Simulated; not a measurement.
# V_Al-V_O (−2) in a 80-atom cell of Al2O3 (R-3c), part 3 of 3

How does the lattice of Al2O3 (R-3c) respond to V_Al-V_O at charge −2, and which states lie at the filling edge? The model is a cell of 80 host atoms with 1 Al and 1 O taken out.

Plane-wave PAW DFT, PBEsol and LDA; relaxation and single points of a defect supercell at fixed charge in a uniform background.

So far. Step 3 (Single point): Under PBEsol at one point at (¼, ¼, ¼), the highest filled state is spin up, spread over 8 of 78 atoms, and the lowest empty one, 1.50 eV above it, is spin down, spread over 9 of 78 atoms.

## 5. A twin run

Level of this step: plane-wave PAW DFT, PBEsol; relaxation of a defect supercell at fixed charge, one choice changed.

The first relaxation is repeated from another random start, with a change in its input.

qm2_M1.try0/input.yaml

```yaml
crystal:
  lattice:
    - [4.77386743, 2.75619364, 8.67653806]
    - [-4.77386743, 2.75619364, 8.67653806]
    - [0.0, -5.51238729, 8.67653806]
  atoms:
    - { symbol: Al, position: [0.32396044, 0.32396044, 0.32396044] }
    - { symbol: Al, position: [0.07396044, 0.07396044, 0.07396044] }
[... 12 atom lines left out ...]
    - { symbol: O, position: [0.47207012, 0.125, 0.77792988] }
[... 1 atom line left out ...]
    - { symbol: O, position: [0.375, 0.22207012, 0.52792988] }
[... 1 atom line left out ...]
    - { symbol: O, position: [0.27792988, 0.47207012, 0.625] }
[... 4 atom lines left out ...]
    - { symbol: O, position: [0.22207012, 0.52792988, 0.375] }
    - { symbol: O, position: [0.47207012, 0.625, 0.27792988] }
[... 14 atom lines left out ...]
    - { symbol: Al, position: [0.82396044, 0.32396044, 0.32396044] }
[... 5 atom lines left out ...]
    - { symbol: O, position: [0.52792988, 0.375, 0.22207012] }
[... 1 atom line left out ...]
    - { symbol: O, position: [0.77792988, 0.47207012, 0.125] }
[... 2 atom lines left out ...]
    - { symbol: Al, position: [0.57396044, 0.07396044, 0.57396044] }
    - { symbol: Al, position: [0.67603956, 0.17603956, 0.67603956] }
[... 2 atom lines left out ...]
    - { symbol: O, position: [0.52792988, 0.375, 0.72207012] }
[... 7 atom lines left out ...]
    - { symbol: O, position: [0.72207012, 0.52792988, 0.375] }
[... 14 atom lines left out ...]
    - { symbol: O, position: [0.77792988, 0.97207012, 0.625] }
  host:
    repeats: [2, 2, 2]
    atoms:
      - { symbol: Al, position: [0.64792089, 0.64792089, 0.64792089] }
      - { symbol: Al, position: [0.85207911, 0.85207911, 0.85207911] }
      # ... 8 more atoms of the perfect host
total_charge: -2
basis:
  ecutwfc: 420
  xc_grid: 2
hamiltonian:
  xc: pbesol
kpoints:
  mp_grid: { grid: [1, 1, 1], shift: [0.25, 0.25, 0.25] }
magnetization:
  spin_polarized: true
  initial_magnetization: 1
  spin_locking: { lock_magnetization: hard }
scf:
  occupations: { method: fixed }
  max_iter: 60
output:
  forces: true
  charged_corrections:
    epsilon: [3.3, 3.3, 3.26]
    static_epsilon: [9.72, 9.72, 11.81]
    defect_position: [0.525524, 0.35206, 0.448988]
relax:
  f_tol: 0.02
  max_steps: 40
  random_displacement: { amplitude: 0.05, seed: 748 }
  constraints:
    - { sites: [1, 2, 3, 4, 5, 6, 7, 8, 10, 11, 12, 13, 15, 17, 19, 20, 21, 22, 25, 26, 27, 28, 29, 30, 32, 33, 34, 35, 37, 38, 40, 41, 46, 48, 49, 52, 53, 56, 57, 58, 59, 63, 64, 65, 66, 67, 68, 69, 71, 72, 73, 74, 75, 76], fix: xyz }
```

Launch:

```sh
$ dft run input.yaml --threads 4 --pin off --max-ram 6594MiB --backend cpu --events-out ev --progress --plain --runs-dir out
```

Numbers of over 12 decimals in the logs are rounded to 6 here.

Log:

```text
[...]
Crystal: 78 atoms, lattice volume = 684.980 Å³
Basis set: ecut = 420 eV, 13367 PW (Γ), exchange–correlation on 144×144×144 points (8 copies of the dense FFT grid, shifted against one another)
Bands: 267, of which v1, the nominal top of the filled ones, is band 189 counted from 1 (188 counted from 0)
Symmetry: 1 space group operations
k-points: 1
[...]
Starting moments: Σ|m| = 1 μB on 78 of 78 sites
[...]
SCF iter   1: F=—  HF=-42734.821942 eV  |F-HF|=—  |Δ(HF+E_count)|=         —  Δρ=5.27e-2 (↑5.17e-2 ↓5.27e-2)  dr2=7.56e1  dr2_m=1.07e-1  M=1.000 μB ∫|m|=1.013 μB  β_m=0.30  ethr=3.10e-3  ⟨swp⟩=5.0  Hψ=1610  notcnv=0  defer=151
[...]
SCF iter   9: F=-42713.199097 eV  HF=-42713.199097 eV  |F-HF|=4.35e-8  |Δ(HF+E_count)|=   3.53e-6  Δρ=4.77e-6 (↑4.77e-6 ↓4.26e-6)  dr2=4.61e-7  dr2_m=4.89e-9  M=1.000 μB ∫|m|=1.032 μB  ethr=2.65e-9  ⟨swp⟩=4.0  Hψ=1362  notcnv=0
SCF 1 converged in 9 iterations: F = -42713.199097 eV  dr2 = 4.61e-7
[...]
relax step   1: F+E_penalty+E_count = -42713.19909709 eV  Δ(F+E_penalty+E_count) = +0.000e0 eV  max|allowed force component| = 5.207e0 eV/Å  Δτ_max = 0.0000 Å  (9 SCF iters, dr2 threshold 1.00e-5 eV, accepted)
[...]
relax step   2: F+E_penalty+E_count = -42715.27517212 eV  Δ(F+E_penalty+E_count) = -2.076e0 eV  max|allowed force component| = 3.561e0 eV/Å  Δτ_max = 0.1365 Å  (5 SCF iters, dr2 threshold 1.00e-4 eV, accepted)
[...]
atom  25  O     -0.00309773    -0.00360744    -0.00416970
  [... 14 atoms left out ...]
  atom  40  Al    -0.00599194    -0.00441551     0.00410065
  [... 5 atoms left out ...]
  atom  46  O      0.00002779     0.00171953    -0.00334655
  [... 1 atom left out ...]
  atom  48  O      0.00110721     0.00526715     0.00408464
  [... 2 atoms left out ...]
  atom  51  Al     0.00165129     0.00314683    -0.00253590
  atom  52  Al    -0.00773619     0.00705439    -0.00390698
  [... 26 atoms left out ...]
  max |Σ_I F_I| component: 1.69e-5 eV/Å
[...]
E_corr1          = +0.773409  (monopole, in the medium of both constants, with the held ions' static answer)
[...]
--- Band table (eV) ---
[...]
--- Relaxed structure (6 steps of the walk, 6 accepted, 0 SCFs on fresh bases) ---
  F+E_penalty+E_count = -42716.32907293 eV   max|allowed force component| = 9.111e-3 eV/Å
  atoms:
    - { symbol: Al, position: [0.331647, 0.333556, 0.332312] }
    - { symbol: Al, position: [0.07396044, 0.07396044, 0.07396044] }
    [... 12 atoms left out ...]
    - { symbol: O, position: [0.474690, 0.128895, 0.771436] }
    [... 1 atom left out ...]
    - { symbol: O, position: [0.372471, 0.209456, 0.534006] }
    [... 1 atom left out ...]
    - { symbol: O, position: [0.269118, 0.478855, 0.634788] }
    [... 4 atoms left out ...]
    - { symbol: O, position: [0.209605, 0.533494, 0.369931] }
    - { symbol: O, position: [0.475091, 0.638599, 0.268402] }
    [... 14 atoms left out ...]
    - { symbol: Al, position: [0.825134, 0.326000, 0.322316] }
    [... 5 atoms left out ...]
    - { symbol: O, position: [0.533994, 0.369171, 0.213643] }
    [... 1 atom left out ...]
    - { symbol: O, position: [0.779900, 0.469192, 0.126782] }
    [... 2 atoms left out ...]
    - { symbol: Al, position: [0.563256, 0.077369, 0.572816] }
    - { symbol: Al, position: [0.677559, 0.173145, 0.679147] }
    [... 26 atoms left out ...]
[key lines of the parts left out:]
SCF converged after 3 iterations
Magnetization: 1.0000 μB (189.0000 up, 188.0000 down)
Free energy (F): -42716.329073 eV
Fermi energy:    10.000954 (↑ 10.000954, ↓ 8.264085) eV
```

The job ended after 78 s (4 threads of Arm Neoverse V2, shared host; peak memory 2.1 GiB; 5.1 min of CPU time).

The run converged with other settings, drawn as a test and not checked for convergence; the results below rest on the first set.

What was changed: neighbours alone relax (within 3.6 A).

Its energy stands 0.360 eV above that of the sound run.

From the caveats of place-levels on the PBEsol run of this state at one point at (¼, ¼, ¼), each cut to its opening words:

- charge −2 (1 μB): how wide its charge is, is not read beside other atoms or cores, and a band state would take no correction
- charge −2 (1 μB): its displacements don't fall off away from the defect: farther atoms stand 0.02 Å off the host's places
- charge −2 (1 μB): flagged: stability check not made

## 6. Summary of results

- charge: −2
- total moment: 1.00 μB, locked in the input
- energy gained in the first finished relaxation of this state as set up: 4.68 eV, from the randomly displaced start
- largest displacement from the ideal sites (PBEsol): 0.22 Å
- atoms nearest to the centre (PBEsol): Al 2.23, O 2.25, O 2.30, O 2.36, O 2.37, Al 2.49 Å
- correction by place-levels, image charge and alignment (PBEsol): 1.68 eV
- highest filled state at the first k-point: spin up, spread over 8 of 78 atoms
- lowest empty state at the first k-point: 1.50 eV above it, spin down, spread over 9 of 78 atoms
- largest contact hyperfine coupling: 382 MHz (27Al, Al40)

At charge −2 the cell relaxes by 4.68 eV from its start (a figure that depends in part on that start) in its first finished relaxation; after the last one (PBEsol) atoms stand up to 0.22 Å from the ideal sites; at the first k-point the highest filled state is spread over 8 of 78 atoms and the lowest empty one lies 1.50 eV above it. place-levels (PBEsol) holds charge −2 at 1 μB, and puts (−1/−2) at 4.20 eV above the valence top, with a gap of 6.03 eV. The energy fell by 4.676 eV from the randomly displaced start; against the sites as typed, Al1 ends farthest off, by 0.22 Å, once the mean shift is taken out. Limits: one k-point off the zone centre stands for the whole zone; PBEsol makes the gap too small and tends to spread out bound carriers.

[Logs are printed without paths, hosts, clocks, repeated set-up lines and the standing remarks that a program may print on its own settings, such as how far it seeks lower states.]

[Hosts, paths, dates, database ids (printed as entryN), source tags and the programs' standing remarks are cut or masked in the printed files.]

[A defect's name tells the site on which it was built; relaxed atoms can leave that site.]

[For some hosts the program warned that the k-mesh of the response run may be too coarse for force constants and the static dielectric constant; such warnings are not shown here.]
